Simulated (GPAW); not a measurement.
## Cost against accuracy in the optics of BaS

Settings are changed, step by step, from a base run on BaS.

Method: DFT, PBE, plane-wave PAW (GPAW data sets), scalar-relativistic, RPA, optical limit, in GPAW 26.7.0.

### Step 1. Set-up

The structure is cubic, space group Fm-3m (No. 225). Conventional cell: a = 6.388 Å, b = 6.388 Å, c = 6.388 Å, α = 90.00°, β = 90.00°, γ = 90.00°. Nearest to Ba lie 6 S at 3.19 Å. Nearest to S lie 6 Ba at 3.19 Å. Farther neighbours and most contacts between anions are not listed.

As a file:

```xyz
2
Lattice="0.0000 3.1938 3.1938 3.1938 0.0000 3.1938 3.1938 3.1938 0.0000" Properties=species:S:1:pos:R:3 pbc="T T T"
Ba    0.0000    0.0000    0.0000
S     3.1938    3.1938    3.1938
```

### Step 2. Bands for the response

At the fixed density, many empty bands are solved on the mesh of the response, since the spectrum sums over them.

This step: DFT, PBE, plane-wave PAW (GPAW data sets), scalar-relativistic, bands at fixed density (GPAW 26.7.0).

nscf.py

```python
from ase.dft.bandgap import bandgap
from gpaw import GPAW, FermiDirac

calc = GPAW('gs.gpw').fixed_density(kpts={'size': (9, 9, 9), 'gamma': True}, nbands=62, convergence={'bands': 56},
                                    occupations=FermiDirac(0.001), txt='nscf.txt')
print('gap (eV)', bandgap(calc, output=None)[0])
print('direct gap (eV)', bandgap(calc, direct=True, output=None)[0])
print('top band over the Fermi level (eV)', min(calc.get_eigenvalues(kpt=k)[55] for k in range(len(calc.get_ibz_k_points()))) - calc.get_fermi_level())
calc.write('full.gpw', mode='all')
```

Command:

```
> OMP_NUM_THREADS=1 python nscf.py
```

Numbers of over 12 decimals in the logs are rounded to 6 here.

Output:

```text
Diagonalizing LCAO Hamiltonian
Converting LCAO to pw mode
convergence criteria:
- Maximum integral of absolute [eigenst]ate change: 4e-08 eV^2 / valence electron
maximum number of iterations: 150

SCF iterations
|iter     |      energy | eigst |  dens |
|iter:   1||             | +4.02 |       |
|iter:   2||             | +2.80 |       |
|iter:   3||             | +1.67 |       |
[...]
|iter:  13||             | -6.77 |       |
|iter:  14||             | -7.13 |       |
|iter:  15||             | -7.42c|       |
SCF steps: 15
  __  _  _
 | _ |_)|_||  |
 |__||  | ||/\| - 26.7.0

Versions:
  Python: 3.12.14
  ASE:    3.29.0
  Numpy:  2.5.5
  Scipy:  1.18.1
  Libxc:  7.0.0

Input parameters:
  mode=PW(ecut=500.0),
  convergence={'bands': 56},
  gpts=array([24, 24, 24]),
  kpts=MonkhorstPack(size=(9, 9, 9), gamma=True),
  maxiter=150,
  nbands=62,
  occupations=Occupations(name='fermi-dirac', width=0.001, fixmagmom=False),
  parallel={},
  xc=XC(name='PBE')

--- standard output ---
gap (eV) 2.167579
direct gap (eV) 2.303655
top band over the Fermi level (eV) 36.029442
```

It took 99 s on 1 thread of Arm Neoverse V1, shared host; peak memory 0.21 GiB.

Numbers from this step:

```
gap on the k-mesh      : 2.168 eV
direct gap on the mesh : 2.304 eV
```

### Step 3. Dielectric function, RPA

Transitions between filled and empty bands, summed over the zone, give the optical response, so mesh, band count and broadening shape it.

The induced potential is part of this response.

This step: DFT, PBE, plane-wave PAW (GPAW data sets), scalar-relativistic, RPA, optical limit (GPAW 26.7.0).

df.py

```python
from gpaw.response.df import DielectricFunction

df = DielectricFunction('full.gpw', frequencies={'type': 'nonlinear', 'domega0': 0.03, 'omega2': 8},
                        ecut=50,
                        eta=0.15,
                        nbands=56,
                        txt='df.txt')
for direction in ['x']:
    df.get_dielectric_function(xc='RPA', direction=direction, filename=f'df_{direction}.csv')
```

Command:

```
> OMP_NUM_THREADS=1 python df.py
```

Output:

```text
Using integrator: PointIntegrator
NonLinearFrequencyDescriptor(from 0.000 to 69.002 eV, 504 points)
Nonperiodic BCs:  [False False False]
Using integrator: PointIntegrator
NonLinearFrequencyDescriptor(from 0.000 to 69.002 eV, 504 points)
Nonperiodic BCs:  [False False False]

Calculating chi0 body with:
    Ground state adapter containing:
    Number of spins: 1
    Number of kpoints: 729
    Number of irreducible kpoints: 35
    Number of completely occupied states: 8
    Number of partially occupied states: 8

    Linear response parametrization:
    q_c: [0.0, 0.0, 0.0]
[...]
Calculating chi0 optical extensions with:
    Ground state adapter containing:
    Number of spins: 1
    Number of kpoints: 729
    Number of irreducible kpoints: 35
    Number of completely occupied states: 8
    Number of partially occupied states: 8

    Linear response parametrization:
    Number of frequency points: 504
    Planewave cutoff: 50.0
    Number of bands: 56
    Number of planewaves: 59
    Broadening (eta): 0.15
Integrating chi0 head and wings.

Symmetries of q_c:
    Direct symmetries (Uq -> q): 48
    Indirect symmetries (TUq -> q): 0
In total 48 allowed symmetries.

35 groups of equivalent kpoints. 95.198903% reduction.

Integral kind: spectral function wings
```

Run time: 13 s. Hardware: 1 thread; peak memory 0.31 GiB.

Numbers from this step:

```
electronic dielectric constant ε∞, mean over x, y and z (by symmetry where fewer were run) : 4.501
main peak of Im epsilon, first axis                                                        : 6.832 eV
centre of weight of the strongest loss peak in the window                                  : 11.10 eV
```

Values under the direct gap are tails of Lorentzian lines. Im ε, E ∥ x against photon energy; read off at these points:

| photon energy (eV) | Im ε, E ∥ x |
| --- | --- |
| 0.00 | 0 |
| 0.50 | 0.0198 |
| 1.00 | 0.0448 |
| 1.50 | 0.0869 |
| 2.00 | 0.224 |
| 2.50 | 0.817 |
| 3.00 | 1.33 |
| 3.50 | 1.61 |
| 4.00 | 2.60 |
| 4.50 | 2.99 |
| 5.00 | 3.81 |
| 5.50 | 5.20 |
| 6.00 | 5.51 |
| 6.50 | 5.74 |
| 6.82 | 6.42 |
| 7.00 | 5.42 |
| 7.50 | 5.12 |
| 8.00 | 3.30 |
| 8.50 | 2.60 |
| 9.00 | 1.57 |
| 9.35 | 2.04 |
| 9.50 | 1.53 |
| 10.00 | 1.14 |
| 10.50 | 1.24 |
| 11.00 | 0.976 |
| 11.50 | 0.814 |
| 12.00 | 0.703 |
| 12.50 | 0.654 |
| 13.00 | 0.598 |
| 13.50 | 0.595 |

The Im ε, E ∥ x has its highest peak at 6.82 eV. 

### Step 4. Scissors of 0.4 eV

A scissors shift moves all empty bands up rigidly, as a cheap stand-in for the quasiparticle correction.

df.py, as its differences from that of step 3:

```diff
@@ -6,2 +6,3 @@
                         nbands=56,
+                        eshift=0.4,
                         txt='df.txt')
```

Command:

```
> OMP_NUM_THREADS=1 python df.py
```

Output:

```text
Using integrator: PointIntegrator
NonLinearFrequencyDescriptor(from 0.000 to 69.002 eV, 504 points)
Nonperiodic BCs:  [False False False]
Using integrator: PointIntegrator
NonLinearFrequencyDescriptor(from 0.000 to 69.002 eV, 504 points)
Nonperiodic BCs:  [False False False]

Calculating chi0 body with:
    Ground state adapter containing:
    Number of spins: 1
    Number of kpoints: 729
    Number of irreducible kpoints: 35
    Number of completely occupied states: 8
    Number of partially occupied states: 8

    Linear response parametrization:
    q_c: [0.0, 0.0, 0.0]
[...]
Calculating chi0 optical extensions with:
    Ground state adapter containing:
    Number of spins: 1
    Number of kpoints: 729
    Number of irreducible kpoints: 35
    Number of completely occupied states: 8
    Number of partially occupied states: 8

    Linear response parametrization:
    Number of frequency points: 504
    Planewave cutoff: 50.0
    Number of bands: 56
    Number of planewaves: 59
    Broadening (eta): 0.15
Integrating chi0 head and wings.

Symmetries of q_c:
    Direct symmetries (Uq -> q): 48
    Indirect symmetries (TUq -> q): 0
In total 48 allowed symmetries.

35 groups of equivalent kpoints. 95.198903% reduction.

Integral kind: spectral function wings
```

Run time: 13 s. Hardware: 1 thread; peak memory 0.31 GiB.

Read-outs, printed or worked out from the files:

* electronic dielectric constant ε∞, mean over x, y and z (by symmetry where fewer were run): 4.290
* main peak of Im epsilon, first axis: 7.231 eV

The runs together. Table of Im ε by photon energy; read off at these points:

| photon energy (eV) | base run | scissors of 0.4 eV |
| --- | --- | --- |
| 0.00 | 0 | 0 |
| 0.50 | 0.0198 | 0.0149 |
| 1.00 | 0.0448 | 0.0325 |
| 1.50 | 0.0869 | 0.0576 |
| 2.00 | 0.224 | 0.106 |
| 2.50 | 0.817 | 0.316 |
| 3.00 | 1.33 | 1.13 |
| 3.50 | 1.61 | 1.46 |
| 4.00 | 2.60 | 1.94 |
| 4.50 | 2.99 | 2.68 |
| 5.00 | 3.81 | 3.07 |
| 5.50 | 5.20 | 4.13 |
| 6.00 | 5.51 | 5.23 |
| 6.50 | 5.74 | 5.96 |
| 6.82 | 6.42 | 5.82 |
| 7.00 | 5.42 | 5.79 |
| 7.21 | 4.94 | 6.43 |
| 7.50 | 5.12 | 5.00 |
| 8.00 | 3.30 | 4.78 |
| 8.50 | 2.60 | 3.20 |
| 9.00 | 1.57 | 2.28 |
| 9.35 | 2.04 | 1.68 |
| 9.50 | 1.53 | 1.54 |
| 10.00 | 1.14 | 1.34 |
| 10.50 | 1.24 | 1.05 |
| 11.00 | 0.976 | 1.16 |
| 11.50 | 0.814 | 0.958 |
| 12.00 | 0.703 | 0.832 |
| 12.50 | 0.654 | 0.639 |
| 13.00 | 0.598 | 0.616 |
| 13.50 | 0.595 | 0.622 |

ε∞ goes from 4.50 to 4.29 and the main peak goes from 6.83 to 7.23 eV, at about the same cost with the bands' step included (this step alone took 13 s, against 13 s).

The Im ε (base run) has its highest peak at 6.82 eV. 

### Step 5. Scissors of 0.8 eV

The gap is opened by hand; the transitions move up and the static response falls.

df.py, as its differences from that of step 4:

```diff
@@ -6,3 +6,3 @@
                         nbands=56,
-                        eshift=0.4,
+                        eshift=0.8,
                         txt='df.txt')
```

Command:

```
> OMP_NUM_THREADS=1 python df.py
```

Output:

```text
Using integrator: PointIntegrator
NonLinearFrequencyDescriptor(from 0.000 to 69.002 eV, 504 points)
Nonperiodic BCs:  [False False False]
Using integrator: PointIntegrator
NonLinearFrequencyDescriptor(from 0.000 to 69.002 eV, 504 points)
Nonperiodic BCs:  [False False False]

Calculating chi0 body with:
    Ground state adapter containing:
    Number of spins: 1
    Number of kpoints: 729
    Number of irreducible kpoints: 35
    Number of completely occupied states: 8
    Number of partially occupied states: 8

    Linear response parametrization:
    q_c: [0.0, 0.0, 0.0]
[...]
Calculating chi0 optical extensions with:
    Ground state adapter containing:
    Number of spins: 1
    Number of kpoints: 729
    Number of irreducible kpoints: 35
    Number of completely occupied states: 8
    Number of partially occupied states: 8

    Linear response parametrization:
    Number of frequency points: 504
    Planewave cutoff: 50.0
    Number of bands: 56
    Number of planewaves: 59
    Broadening (eta): 0.15
Integrating chi0 head and wings.

Symmetries of q_c:
    Direct symmetries (Uq -> q): 48
    Indirect symmetries (TUq -> q): 0
In total 48 allowed symmetries.

35 groups of equivalent kpoints. 95.198903% reduction.

Integral kind: spectral function wings
```

Elapsed: 13 s, on 1 thread; peak memory 0.31 GiB.

Read-outs, printed or worked out from the files:

* electronic dielectric constant ε∞, mean over x, y and z (by symmetry where fewer were run): 4.108
* main peak of Im epsilon, first axis: 7.631 eV

The runs together. Im ε against photon energy; read off at these points:

| photon energy (eV) | base run | scissors of 0.8 eV |
| --- | --- | --- |
| 0.00 | 0 | 0 |
| 0.50 | 0.0198 | 0.0116 |
| 1.00 | 0.0448 | 0.0248 |
| 1.50 | 0.0869 | 0.0420 |
| 2.00 | 0.224 | 0.0688 |
| 2.50 | 0.817 | 0.127 |
| 3.00 | 1.33 | 0.482 |
| 3.50 | 1.61 | 1.38 |
| 4.00 | 2.60 | 1.74 |
| 4.50 | 2.99 | 2.19 |
| 5.00 | 3.81 | 2.70 |
| 5.50 | 5.20 | 3.16 |
| 6.00 | 5.51 | 4.38 |
| 6.50 | 5.74 | 5.13 |
| 6.82 | 6.42 | 5.67 |
| 7.00 | 5.42 | 6.09 |
| 7.50 | 5.12 | 5.98 |
| 7.61 | 4.72 | 6.44 |
| 8.00 | 3.30 | 4.96 |
| 8.50 | 2.60 | 4.40 |
| 9.00 | 1.57 | 3.11 |
| 9.35 | 2.04 | 2.48 |
| 9.50 | 1.53 | 2.01 |
| 10.00 | 1.14 | 1.80 |
| 10.50 | 1.24 | 1.28 |
| 11.00 | 0.976 | 1.10 |
| 11.50 | 0.814 | 1.11 |
| 12.00 | 0.703 | 0.942 |
| 12.50 | 0.654 | 0.851 |
| 13.00 | 0.598 | 0.621 |
| 13.50 | 0.595 | 0.567 |

ε∞ goes from 4.50 to 4.11 and the main peak goes from 6.83 to 7.63 eV, at about the same cost with the bands' step included (this step alone took 13 s, against 13 s).

The Im ε (base run) has its highest peak at 6.82 eV. 

### Step 6. Scissors of 1.2 eV

df.py, as its differences from that of step 5:

```diff
@@ -6,3 +6,3 @@
                         nbands=56,
-                        eshift=0.8,
+                        eshift=1.2,
                         txt='df.txt')
```

Command:

```
> OMP_NUM_THREADS=1 python df.py
```

Output:

```text
Using integrator: PointIntegrator
NonLinearFrequencyDescriptor(from 0.000 to 69.002 eV, 504 points)
Nonperiodic BCs:  [False False False]
Using integrator: PointIntegrator
NonLinearFrequencyDescriptor(from 0.000 to 69.002 eV, 504 points)
Nonperiodic BCs:  [False False False]

Calculating chi0 body with:
    Ground state adapter containing:
    Number of spins: 1
    Number of kpoints: 729
    Number of irreducible kpoints: 35
    Number of completely occupied states: 8
    Number of partially occupied states: 8

    Linear response parametrization:
    q_c: [0.0, 0.0, 0.0]
[...]
Calculating chi0 optical extensions with:
    Ground state adapter containing:
    Number of spins: 1
    Number of kpoints: 729
    Number of irreducible kpoints: 35
    Number of completely occupied states: 8
    Number of partially occupied states: 8

    Linear response parametrization:
    Number of frequency points: 504
    Planewave cutoff: 50.0
    Number of bands: 56
    Number of planewaves: 59
    Broadening (eta): 0.15
Integrating chi0 head and wings.

Symmetries of q_c:
    Direct symmetries (Uq -> q): 48
    Indirect symmetries (TUq -> q): 0
In total 48 allowed symmetries.

35 groups of equivalent kpoints. 95.198903% reduction.

Integral kind: spectral function wings
```

The job ended after 13 s (1 thread; peak memory 0.31 GiB).

Read-outs, printed or worked out from the files:

| Quantity | Value |
| --- | --- |
| electronic dielectric constant ε∞, mean over x, y and z (by symmetry where fewer were run) | 3.949 |
| main peak of Im epsilon, first axis | 8.031 eV |

The runs together. Table of Im ε by photon energy; read off at these points:

| photon energy (eV) | base run | scissors of 1.2 eV |
| --- | --- | --- |
| 0.00 | 0 | 0 |
| 0.50 | 0.0198 | 0.00931 |
| 1.00 | 0.0448 | 0.0196 |
| 1.50 | 0.0869 | 0.0323 |
| 2.00 | 0.224 | 0.0500 |
| 2.50 | 0.817 | 0.0797 |
| 3.00 | 1.33 | 0.152 |
| 3.50 | 1.61 | 0.664 |
| 4.00 | 2.60 | 1.52 |
| 4.50 | 2.99 | 1.73 |
| 5.00 | 3.81 | 2.26 |
| 5.50 | 5.20 | 2.77 |
| 6.00 | 5.51 | 3.42 |
| 6.50 | 5.74 | 4.52 |
| 6.82 | 6.42 | 5.23 |
| 7.00 | 5.42 | 4.92 |
| 7.50 | 5.12 | 6.06 |
| 8.00 | 3.30 | 6.38 |
| 8.50 | 2.60 | 5.07 |
| 9.00 | 1.57 | 4.14 |
| 9.35 | 2.04 | 3.19 |
| 9.50 | 1.53 | 2.89 |
| 10.00 | 1.14 | 1.94 |
| 10.50 | 1.24 | 2.06 |
| 11.00 | 0.976 | 1.32 |
| 11.50 | 0.814 | 1.19 |
| 12.00 | 0.703 | 1.06 |
| 12.50 | 0.654 | 0.907 |
| 13.00 | 0.598 | 0.853 |
| 13.50 | 0.595 | 0.639 |

ε∞ goes from 4.50 to 3.95 and the main peak goes from 6.83 to 8.03 eV, at about the same cost with the bands' step included (this step alone took 13 s, against 13 s).

The Im ε (base run) has its highest peak at 6.82 eV. 

(Part 1 of 2 ends here.)

[Machine, clock and banner lines and Python warnings are left out of the logs.]

[Logs are printed without paths, hosts, clocks, repeated set-up lines and the standing remarks that a program may print on its own settings, such as how far it seeks lower states.]

[Hosts, paths, dates, database ids (printed as entryN), source tags and the programs' standing remarks are cut or masked in the printed files.]
